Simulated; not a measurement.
# Quasiparticle gap of Sb2Se3 (Antimonselite)

Aim: the quasiparticle gap of Sb2Se3 (Antimonselite), starting from HSE06.

Calculated with an electronic-structure code; HSE06, then G0W0 on it, plane waves, PAW.

**Experimental background.**

- Gap 1.442 eV: direct gap from B exciton series (n=1 position plus binding energy), E perpendicular to c; exciton absorption; 11 K; bulk crystal (thin cleaved single crystal) (“Excitonic and electronic transitions in Me–Sb2Se3 structures”, 2020, pmc:7372245).

- Gap 1.278 eV: optical absorption edge, E parallel to c; optical absorption; 11 K; bulk crystal (single crystal, 113 um thick) (“Excitonic and electronic transitions in Me–Sb2Se3 structures”, 2020, pmc:7372245).

- Gap 1.22 eV: optical absorption edge, E perpendicular to c; optical absorption; 300 K; bulk crystal (single crystal, 113 um thick) (“Excitonic and electronic transitions in Me–Sb2Se3 structures”, 2020, pmc:7372245).

- Gap 1.34 eV: direct optical gap from Tauc plot, stoichiometric film; optical transmittance; 300 K; film (“A Novel Thermochemical Metal Halide Treatment for High-Performance Sb2Se3 Photocathodes”, 2020, pmc:7824267).

- Gap 1.191 eV: optical absorption edge, E parallel to c; optical absorption; 300 K; bulk crystal (single crystal, 113 um thick) (“Excitonic and electronic transitions in Me–Sb2Se3 structures”, 2020, pmc:7372245).

This is a selection; 1 further report is not listed.

Most raw output is cut from this account.

In doubt: masses and optical values from hybrid runs of this build are listed as unsure (step 3), which bears on the screening that GW takes from such a start.

## (1) Set-up

Symmetry: Pnma, No. 62, orthorhombic system. The conventional cell has a = 11.770 Å, b = 3.962 Å, c = 11.620 Å, α = 90.00°, β = 90.00°, γ = 90.00°. Nearest to Sb lie 6 Se at 2.66 to 3.26 Å. Nearest to Sb lie 5 Se at 2.58 to 2.98 Å. Nearest to Se lie 5 Sb at 2.58 to 3.22 Å. Nearest to Se lie 3 Sb at 2.66 to 3.26 Å. Se has 3 Sb at 2.66 to 2.78 Å nearest. Farther neighbours and most contacts between anions are not listed.

The cell and positions come from the Crystallography Open Database and are kept as given unless a step says otherwise. Spin-orbit coupling is left out unless a step names it. The default PAW set here is soft_2. Its files were made with PBE.

## (2) The starting point: HSE06

The screened hybrid is the usual rung above semilocal functionals: a quarter of exact exchange, cut off beyond a few ångström.

This step: DFT, HSE06, plane waves, PAW.

Input file input.yaml:

```yaml
crystal:
  lattice:
    - [11.77, 0.0, 0.0]
    - [0.0, 3.962, 0.0]
    - [0.0, 0.0, 11.62]
  atoms:
    - { symbol: Sb, position: [0.0305, 0.25, 0.328] }
    - { symbol: Sb, position: [0.9695, 0.75, 0.672] }
    - { symbol: Sb, position: [0.4695, 0.75, 0.828] }
    - { symbol: Sb, position: [0.5305, 0.25, 0.172] }
    - { symbol: Sb, position: [0.1478, 0.75, 0.0397] }
    - { symbol: Sb, position: [0.8522, 0.25, 0.9603] }
    - { symbol: Sb, position: [0.3522, 0.25, 0.5397] }
    - { symbol: Sb, position: [0.6478, 0.75, 0.4603] }
    - { symbol: Se, position: [0.0534, 0.25, 0.8732] }
    - { symbol: Se, position: [0.9466, 0.75, 0.1268] }
    - { symbol: Se, position: [0.4466, 0.75, 0.3732] }
    - { symbol: Se, position: [0.5534, 0.25, 0.6268] }
    - { symbol: Se, position: [0.1302, 0.75, 0.4434] }
    - { symbol: Se, position: [0.8698, 0.25, 0.5566] }
    - { symbol: Se, position: [0.3698, 0.25, 0.9434] }
    - { symbol: Se, position: [0.6302, 0.75, 0.0566] }
    - { symbol: Se, position: [0.2132, 0.25, 0.1935] }
    - { symbol: Se, position: [0.7868, 0.75, 0.8065] }
    - { symbol: Se, position: [0.2868, 0.75, 0.6935] }
    - { symbol: Se, position: [0.7132, 0.25, 0.3065] }
kpoints:
  mp_grid: { grid: [2, 4, 2] }
  band_path:
    path:
      - [0.0, 0.0, 0.0]
      - [0.5, 0.0, 0.0]
      - [0.5, 0.5, 0.0]
      - [0.0, 0.5, 0.0]
      - [0.0, 0.0, 0.5]
      - [0.5, 0.0, 0.5]
      - [0.5, 0.5, 0.5]
      - [0.0, 0.5, 0.5]
      - [0.0, 0.0, 0.2]
      - [0.0, 0.0, 0.3]
      - [0.0, 0.0, 0.25]
    npoints: 1
hamiltonian:
  xc: hse06
scf:
  occupations: { method: fixed }
  n_extra_bands: 10
output:
  eigenvalues: true
```

On the command line:

```console
$ dft run input.yaml --threads 32 --pin off --max-ram 129024MiB --backend cuda --events-out ev --progress --plain --runs-dir out --devices 1 --max-vram 157GiB  # rebuilt from the run's record
```

The job ended after 31 s (1 × NVIDIA GB200 with 32 threads of Arm Neoverse V2, shared host; peak memory 4.2 GiB).

Numbers from this step:

```yaml
gap: 1.473 eV
valence_top_at: k = (0.000, 0.000, 0.200)
conduction_bottom_at: k = (0.000, 0.000, 0.300)
least_direct_gap: 1.486 eV
exact_exchange_fraction: 0.25
```

The gap is indirect, with the least direct gap 0.013 eV higher.

## (3) The quasiparticle correction

G0W0 replaces the xc potential by the self-energy, built once from these orbitals. Only a window of levels is corrected, while the sums run over the empty bands that the input names. This step takes hard PAW files.

This step: G0W0 on HSE06, plane waves, PAW.

input.yaml, as its differences from that of step 2:

```diff
@@ -28,22 +28,12 @@
   mp_grid: { grid: [2, 4, 2] }
-  band_path:
-    path:
-      - [0.0, 0.0, 0.0]
-      - [0.5, 0.0, 0.0]
-      - [0.5, 0.5, 0.0]
-      - [0.0, 0.5, 0.0]
-      - [0.0, 0.0, 0.5]
-      - [0.5, 0.0, 0.5]
-      - [0.5, 0.5, 0.5]
-      - [0.0, 0.5, 0.5]
-      - [0.0, 0.0, 0.2]
-      - [0.0, 0.0, 0.3]
-      - [0.0, 0.0, 0.25]
-    npoints: 1
 hamiltonian:
   xc: hse06
+  pseudopotentials: { kind: paw, source: dft }
 scf:
   occupations: { method: fixed }
-  n_extra_bands: 10
-output:
-  eigenvalues: true
+gw:
+  n_empty_bands: 1419
+  ecut_chi: 110.0
+  qp_bands: [v4, c4]
+  qp_kpoints: band_edges
+  screening: { model: contour_deformation }
```

Elapsed: 8.9 min, on 1 × NVIDIA GB200 with 32 threads; peak memory 15 GiB.

This step gave:

| Item | Value |
| --- | --- |
| bands summed | 1599 |
| RPA ε∞ on this mesh (eigenvalues) | 8.641, 12.82, 13.20 |
| plane waves in the screening matrix | 1449 |
| q-points in the mesh | 16 |
| G0W0 gap on the mesh | 1.564 eV |
| k of the valence top | 0, 0, 0 |
| k of the conduction bottom | 0, 0, -0.5 |
| starting gap on the mesh | 1.507 eV |
| Z at the valence top | 0.7761 |
| Z at the conduction bottom | 0.7907 |
| least direct G0W0 gap on the computed points | 1.616 eV |

The gap on the mesh goes from 1.51 eV to 1.56 eV, a correction of +0.06 eV. Between the two edge states, bare exchange in place of the xc potential would open the gap by 3.90 eV, and correlation takes back 3.84 eV. The start differs from the 1.47 eV found before because this mesh misses an edge (the files differ too).

Limits: finite bands, cutoff and mesh; no spin-orbit coupling; coarse k mesh. v1 is the top filled band, c1 the lowest empty one. Levels before and after the correction, in eV, zero at the valence-band top of each column:

```tsv
	conduction bottom	valence top
HSE06	1.51	0.00
G0W0	1.56	0.00
```

```tsv
	level	occupation	energy (eV)
HSE06	Γ v3	2	-0.176
HSE06	Γ v2	2	-0.151
HSE06	Γ v1	2	0.000
HSE06	Γ c1	0	1.585
HSE06	Γ c2	0	1.789
HSE06	Γ c3	0	1.799
HSE06	(0 0 -0.5) v3	2	-0.289
HSE06	(0 0 -0.5) v2-v1	2	-0.134
HSE06	(0 0 -0.5) c1-c2	0	1.507
HSE06	(0 0 -0.5) c3	0	2.297
G0W0	Γ v3	2	-0.181
G0W0	Γ v2	2	-0.157
G0W0	Γ v1	2	0.000
G0W0	Γ c1	0	1.616
G0W0	Γ c2	0	1.877
G0W0	Γ c3	0	1.860
G0W0	(0 0 -0.5) v3	2	-0.284
G0W0	(0 0 -0.5) v2-v1	2	-0.131
G0W0	(0 0 -0.5) c1-c2	0	1.564
G0W0	(0 0 -0.5) c3	0	2.363
```

Mean over the mesh in bins of 0.25 1/Å. Table of static inverse dielectric function, diagonal by length of q+G:

```tsv
length of q+G (Å⁻¹)	static inverse dielectric function, diagonal
0.27	0.119
0.51	0.175
0.78	0.257
0.99	0.329
1.25	0.415
1.51	0.498
1.75	0.569
2.01	0.635
2.25	0.689
2.50	0.736
2.75	0.775
3.00	0.808
3.25	0.837
3.51	0.864
3.76	0.888
4.01	0.909
4.25	0.927
4.50	0.942
4.75	0.954
5.00	0.963
5.25	0.971
```

How the two edges are built up, in eV (the quasiparticle level is the starting level plus Σx plus Σc less Vxc):

```tsv
run	edge	start	Σx	Σc	Vxc	Z	QP
G0W0	valence top	9.26	-16.16	0.56	-15.51	0.78	9.17
G0W0	conduction bottom	10.77	-9.58	-3.28	-12.82	0.79	10.74
```

For a hybrid start, Vxc holds its share of exact exchange.

The mesh misses an edge: the HSE06 gap is 1.51 eV on it and 1.47 eV over the chosen points and its own mesh together. Taking the shift of +0.06 eV as rigid gives 1.53 eV for the zone.

## (4) Summary of results

```json
{"HSE06 gap": "1.47 eV, indirect (only 13 meV under the direct gap)", "G0W0 gap on the mesh": "1.56 eV, from k = Γ to k = (0.000, 0.000, -0.500)", "G0W0 gap over the zone (rigid shift)": "1.53 eV", "GW settings": "2×4×2 mesh, 1419 empty bands, screening to 110 eV, hard PAW files", "known limits": "not at the basis limit; no spin-orbit coupling; coarse k mesh"}
```

G0W0 changes the gap by +0.06 eV, from 1.51 eV to 1.56 eV on the mesh: the valence edge shifts by −0.09 eV and the conduction edge by −0.03 eV on the run's own scale. Z is 0.78 and 0.79 at the edges, as usual for well-defined quasiparticles. The GW step took 8.9 min, about 17 times the 31 s of the HSE06 step. Bands and cutoff are finite, so the gap is not at the basis limit. The miss can reach some tenths of an eV and take either sign; the mesh is an error of its own. Against experiment, by G0W0@HSE06: the gap of 1.53 eV lies +0.25 eV from the measured 1.278 eV (optical, 11 K, 2020); the gap of 1.53 eV lies +0.31 eV from the measured 1.22 eV (optical, 300 K, 2020); the gap of 1.53 eV lies +0.34 eV from the measured 1.191 eV (optical, 300 K, 2020). An exciton line or allowed optical edge lies below the quasiparticle gap by the binding energy; a forbidden edge can push the onset above it. The calculation has static nuclei and no excitons; a measured gap holds zero-point and thermal motion, which mostly lowers it. The 2×4×2 mesh is coarse for this cell (its supercell is 16 Å along the shortest edge). The RPA ε∞ on it, from the HSE06 start, is 8.64, 12.82 and 13.20; such meshes misread the long-range screening, most where the gap is narrow. The many-body steps are scalar-relativistic: spin-orbit coupling is not in them.

[Paths, hosts, dates, memory and timing lines, banners, echoed tables and standing remarks are left out of the program output.]

[Logs are printed without paths, hosts, clocks, repeated set-up lines and the standing remarks that a program may print on its own settings, such as how far it seeks lower states.]

[Runs of the session that timed out or met a known fault of the program may be left out.]

[Cells called generated may have been cut or substituted from an entry of the Crystallography Open Database or the Materials Project.]

[Hosts, paths, dates, database ids (printed as entryN), source tags and the programs' standing remarks are cut or masked in the printed files.]
